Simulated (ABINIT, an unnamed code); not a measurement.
**How the form of the self-energy moves the gap of LiBr (Fm-3m)**

Aim: compare treatments of exchange, screening and correlation for the gap of LiBr (Fm-3m).

Calculated with ABINIT 10.8.3; PBE and many-body steps on it, plane waves.

Report form: the programs' logs are mostly left out.

## 1. The structure

Symmetry: Fm-3m, No. 225, cubic system. The conventional cell has a = 5.501 Å, b = 5.501 Å, c = 5.501 Å, α = 90.00°, β = 90.00°, γ = 90.00°. Li has 6 Br at 2.75 Å nearest. Nearest to Br lie 6 Li at 2.75 Å. Farther neighbours and most contacts between anions are not listed.

As a file:

```cif
data_structure
_symmetry_space_group_name_H-M 'Fm-3m'
_symmetry_Int_Tables_number 225
_cell_length_a 5.5013
_cell_length_b 5.5013
_cell_length_c 5.5013
_cell_angle_alpha 90.000
_cell_angle_beta 90.000
_cell_angle_gamma 90.000
_cell_volume 166.49
loop_
_atom_site_label
_atom_site_type_symbol
_atom_site_symmetry_multiplicity
_atom_site_Wyckoff_symbol
_atom_site_fract_x
_atom_site_fract_y
_atom_site_fract_z
_atom_site_occupancy
Li1 Li 4 a 0.00000 0.00000 0.00000 1
Br1 Br 4 b 0.50000 0.00000 0.00000 1
```

The cell and positions come from the Crystallography Open Database and are kept as given unless a step says otherwise.

## 2. Empty states on the mesh, 6×6×6 mesh, 769 bands

This step: ABINIT 10.8.3; DFT, PBE, plane waves, norm-conserving pseudopotentials.

The sums over transitions need many empty states on a uniform mesh; this step solves for them.

Contents of run.abi:

```
acell 3*1.0 Angstrom
rprim 
  0.000000000000 2.750650000000 2.750650000000
  2.750650000000 0.000000000000 2.750650000000
  2.750650000000 2.750650000000 0.000000000000
ntypat 2
znucl 3 35
natom 2
typat 1 2
xred 
  0.000000000000 0.000000000000 0.000000000000
  0.500000000000 0.500000000000 0.500000000000
pp_dirpath "pseudos"
pseudos "Li.upf, Br.upf"
ecut 33
ngkpt 6 6 6
nshiftk 1
shiftk 0 0 0
kptopt 1
chksymbreak 0
irdden 1
istwfk *1
nband 769
prtvol 0
optdriver 6
gwr_task "HDIAGO"
paral_kgb 0
occopt 1
indata_prefix "in"
outdata_prefix "out"
tmpdata_prefix "tmp"
```

Started as:

```sh
$ OMP_NUM_THREADS=1 mpirun -n 8 abinit run.abi > log
```

Elapsed: 88 s, on 8 MPI ranks of Arm Neoverse N1, shared host; peak memory 3.5 GiB.

Numbers from this step:

| Property | Result |
| --- | --- |
| gap | 4.938 eV |
| k of the valence top | 0, 0, 0 |
| k of the conduction bottom | 0, 0, 0 |
| least direct gap | 4.938 eV |
| k points computed | 16 |
| lowest point of the top converged band, above the valence top | 389.3689 eV |

On this mesh the gap is 4.938 eV.

The density comes from a self-consistent run that is not shown.

## 3. Screening, 6×6×6 mesh, 313 bands, screening to 283 eV

The RPA dielectric matrix is built and inverted for each q.

This step: RPA screening on PBE, plane waves, norm-conserving pseudopotentials.

Edit run.abi of step 2 so:

```diff
@@ -20,10 +20,11 @@
 chksymbreak 0
-irdden 1
 istwfk *1
-nband 769
-prtvol 0
-optdriver 6
-gwr_task "HDIAGO"
-paral_kgb 0
 occopt 1
+irdwfk 1
+optdriver 3
+nband 313
+ecuteps 10.4
+inclvkb 2
+awtr 1
+symchi 1
 indata_prefix "in"
```

It took 14 min on 8 MPI ranks; peak memory 3.9 GiB; 1.9 h of CPU time.

This step gave:

| Quantity | Value |
| --- | --- |
| ε∞ with local fields, on this mesh, along the program's q direction | 3.170 |
| the same without local fields | 3.770 |
| plasma frequency | 18.20 eV |
| plane waves in the screening matrix | 459 |

Local fields lower ε∞ by 16 %.

## 4. G0W0, Godby-Needs plasmon pole

The self-energy is evaluated for the states that the input lists, and the levels follow from it, in one-shot runs by the linearised quasiparticle equation.

This step: G0W0 on PBE, plane waves, norm-conserving pseudopotentials.

Edit run.abi of step 3 so:

```diff
@@ -23,8 +23,15 @@
 irdwfk 1
-optdriver 3
+optdriver 4
 nband 313
+gwcalctyp 0
+ecutsigx 33
+symsigma 1
+nkptgw 1
+kptgw 
+  0.0000000000 0.0000000000 0.0000000000
+bdgw 
+  3 9
 ecuteps 10.4
-inclvkb 2
-awtr 1
-symchi 1
+irdscr 1
+ppmodel 1
 indata_prefix "in"
```

The job ended after 80 s (8 MPI ranks; peak memory 4.7 GiB).

This step gave:

```yaml
g0w0_gap_on_the_points_computed: 7.153 eV
starting_gap_on_the_mesh: 4.938 eV
k_of_the_valence_top: 0, 0, 0
k_of_the_conduction_bottom: 0, 0, 0
z_at_the_valence_top: 0.804
z_at_the_conduction_bottom: 0.84
least_direct_g0w0_gap_on_the_computed_points: 7.153 eV
```

The gap on the mesh goes from 4.94 eV to 7.15 eV, a correction of +2.21 eV.

## 5. G0W0, Hybertsen-Louie plasmon pole

Edit run.abi of step 4 so:

```diff
@@ -35,3 +35,3 @@
 irdscr 1
-ppmodel 1
+ppmodel 2
 indata_prefix "in"
```

The job ended after 80 s (8 MPI ranks; peak memory 4.3 GiB; 11 min of CPU time).

This step gave:

```yaml
g0w0_gap_on_the_points_computed: 7.314 eV
starting_gap_on_the_mesh: 4.938 eV
k_of_the_valence_top: 0, 0, 0
k_of_the_conduction_bottom: 0, 0, 0
z_at_the_valence_top: 0.834
z_at_the_conduction_bottom: 0.864
least_direct_g0w0_gap_on_the_computed_points: 7.314 eV
```

Against G0W0 in ABINIT (6×6×6 mesh, 313 bands, screening to 283 eV, Godby-Needs plasmon pole), the gap moves by +0.161 eV.

## 6. G0W0, Engel-Farid plasmon pole

Edit run.abi of step 5 so:

```diff
@@ -35,3 +35,3 @@
 irdscr 1
-ppmodel 2
+ppmodel 4
 indata_prefix "in"
```

Elapsed: 41 s, on 8 MPI ranks; peak memory 3.8 GiB.

Numbers from this step:

| Quantity | Value |
| --- | --- |
| G0W0 gap on the points computed | 7.276 eV |
| starting gap on the mesh | 4.938 eV |
| k of the valence top | 0, 0, 0 |
| k of the conduction bottom | 0, 0, 0 |
| least direct G0W0 gap on the computed points | 7.276 eV |

Against G0W0 in ABINIT (6×6×6 mesh, 313 bands, screening to 283 eV, Godby-Needs plasmon pole), the gap moves by +0.123 eV.

## 7. One-shot Hartree-Fock

This step: one-shot Hartree-Fock on PBE, plane waves, norm-conserving pseudopotentials.

Edit run.abi of step 6 so:

```diff
@@ -24,4 +24,4 @@
 optdriver 4
-nband 313
-gwcalctyp 0
+nband 9
+gwcalctyp 5
 ecutsigx 33
@@ -33,5 +33,4 @@
   3 9
-ecuteps 10.4
-irdscr 1
-ppmodel 4
+ixc_sigma 40
+fftgw 31
 indata_prefix "in"
```

Elapsed: 3.7 s, on 8 MPI ranks; peak memory 1 GiB; 28 s of CPU time.

Numbers from this step:

* quasiparticle gap on the points computed: 12.65 eV
* starting gap on the mesh: 4.938 eV
* k of the valence top: 0, 0, 0
* k of the conduction bottom: 0, 0, 0
* least direct quasiparticle gap on the computed points: 12.65 eV

Against G0W0 in ABINIT (6×6×6 mesh, 313 bands, screening to 283 eV, Godby-Needs plasmon pole), the gap moves by +5.495 eV.

## 8. Screening, 6×6×6 mesh, 313 bands, screening to 283 eV

This step: RPA screening on PBE, plane waves, norm-conserving pseudopotentials.

Edit run.abi of step 7 so:

```diff
@@ -23,14 +23,14 @@
 irdwfk 1
-optdriver 4
-nband 9
-gwcalctyp 5
-ecutsigx 33
-symsigma 1
-nkptgw 1
-kptgw 
-  0.0000000000 0.0000000000 0.0000000000
-bdgw 
-  3 9
-ixc_sigma 40
-fftgw 31
+optdriver 3
+nband 313
+ecuteps 10.4
+inclvkb 2
+awtr 1
+symchi 1
+gwcalctyp 2
+nfreqre 16
+freqremax 40 eV
+nfreqim 8
+spmeth 1
+nomegasf 120
 indata_prefix "in"
```

Run time: 24 min. Hardware: 8 MPI ranks; peak memory 5.5 GiB; 3.2 h of CPU time.

This step gave:

| Property | Result |
| --- | --- |
| ε∞ with local fields, on this mesh, along the program's q direction | 3.223 |
| the same without local fields | 3.841 |
| plasma frequency | 18.20 eV |
| plane waves in the screening matrix | 459 |

## 9. G0W0, contour deformation

This step: G0W0 on PBE, plane waves, norm-conserving pseudopotentials.

Edit run.abi of step 8 so:

```diff
@@ -23,14 +23,15 @@
 irdwfk 1
-optdriver 3
+optdriver 4
 nband 313
+gwcalctyp 2
+ecutsigx 33
+symsigma 1
+nkptgw 1
+kptgw 
+  0.0000000000 0.0000000000 0.0000000000
+bdgw 
+  3 9
 ecuteps 10.4
-inclvkb 2
-awtr 1
-symchi 1
-gwcalctyp 2
-nfreqre 16
-freqremax 40 eV
-nfreqim 8
-spmeth 1
-nomegasf 120
+irdscr 1
+gwmem 01
 indata_prefix "in"
```

Run time: 65 s. Hardware: 8 MPI ranks; peak memory 3.6 GiB.

This step gave:

```yaml
g0w0_gap_on_the_points_computed: 7.103 eV
starting_gap_on_the_mesh: 4.938 eV
k_of_the_valence_top: 0, 0, 0
k_of_the_conduction_bottom: 0, 0, 0
least_direct_g0w0_gap_on_the_computed_points: 7.103 eV
```

Against G0W0 in ABINIT (6×6×6 mesh, 313 bands, screening to 283 eV, Godby-Needs plasmon pole), the gap moves by −0.050 eV.

## 10. The runs together

Times are wall times on 8 MPI ranks of Arm Neoverse N1, shared host, good to a factor of about two. A run's time includes the screening step that it read.

```tsv
run	mesh	bands	screening cutoff (eV)	DFT gap (eV)	gap on the mesh (eV)	direct (eV)	ε∞ used	time
G0W0, Godby-Needs plasmon pole	6×6×6	313	283	4.938	7.153	7.153	3.17	15 min
G0W0, Hybertsen-Louie plasmon pole	6×6×6	313	283	4.938	7.314	7.314	3.17	15 min
G0W0, Engel-Farid plasmon pole	6×6×6	313	283	4.938	7.276	7.276	3.17	15 min
one-shot Hartree-Fock	6×6×6	-	-	4.938	12.648	12.648	-	3.7 s
G0W0, contour deformation	6×6×6	313	283	4.938	7.103	7.103	3.22	25 min
```

## 11. What came out

| Item | Value |
| --- | --- |
| G0W0, Godby-Needs plasmon pole | 7.153 eV |
| G0W0, Hybertsen-Louie plasmon pole | 7.314 eV |
| G0W0, Engel-Farid plasmon pole | 7.276 eV |
| one-shot Hartree-Fock | 12.648 eV |
| G0W0, contour deformation | 7.103 eV |
| known limits | not at the basis limit; no spin-orbit coupling |

What this shows: G0W0, Hybertsen-Louie plasmon pole: +0.161 eV against G0W0, Godby-Needs plasmon pole. G0W0, Engel-Farid plasmon pole: +0.123 eV against G0W0, Godby-Needs plasmon pole. One-shot Hartree-Fock: +5.495 eV against G0W0, Godby-Needs plasmon pole. G0W0, contour deformation: −0.050 eV against G0W0, Godby-Needs plasmon pole. Bare exchange alone opens the gap to 12.65 eV; against G0W0, correlation takes back 5.50 eV. Bands and cutoff are finite, so the gap is not at the basis limit. The miss can reach some tenths of an eV and take either sign; the mesh is an error of its own. In the G0W0 runs levels were corrected at 1 k point alone, so a gap called «on the mesh» is the least over those, and an edge elsewhere would be missed. The many-body steps are scalar-relativistic: spin-orbit coupling is not in them.

[Paths, hosts, dates, memory and timing lines, banners, echoed tables and standing remarks are left out of the program output.]

[Logs are printed without paths, hosts, clocks, repeated set-up lines and the standing remarks that a program may print on its own settings, such as how far it seeks lower states.]

[Runs of the session that timed out or met a known fault of the program may be left out.]

[Hosts, paths, dates, database ids (printed as entryN), source tags and the programs' standing remarks are cut or masked in the printed files.]

[G0W0 gaps are taken among the corrected bands and points alone; a level outside them can change the order at an edge.]

[Where the unnamed code stands beside ABINIT at settings called matched, ABINIT's density can come from a denser mesh and the files from another edition; pairs whose starting gaps differed by over 0.03 eV were left out, so agreement reads better than it is.]
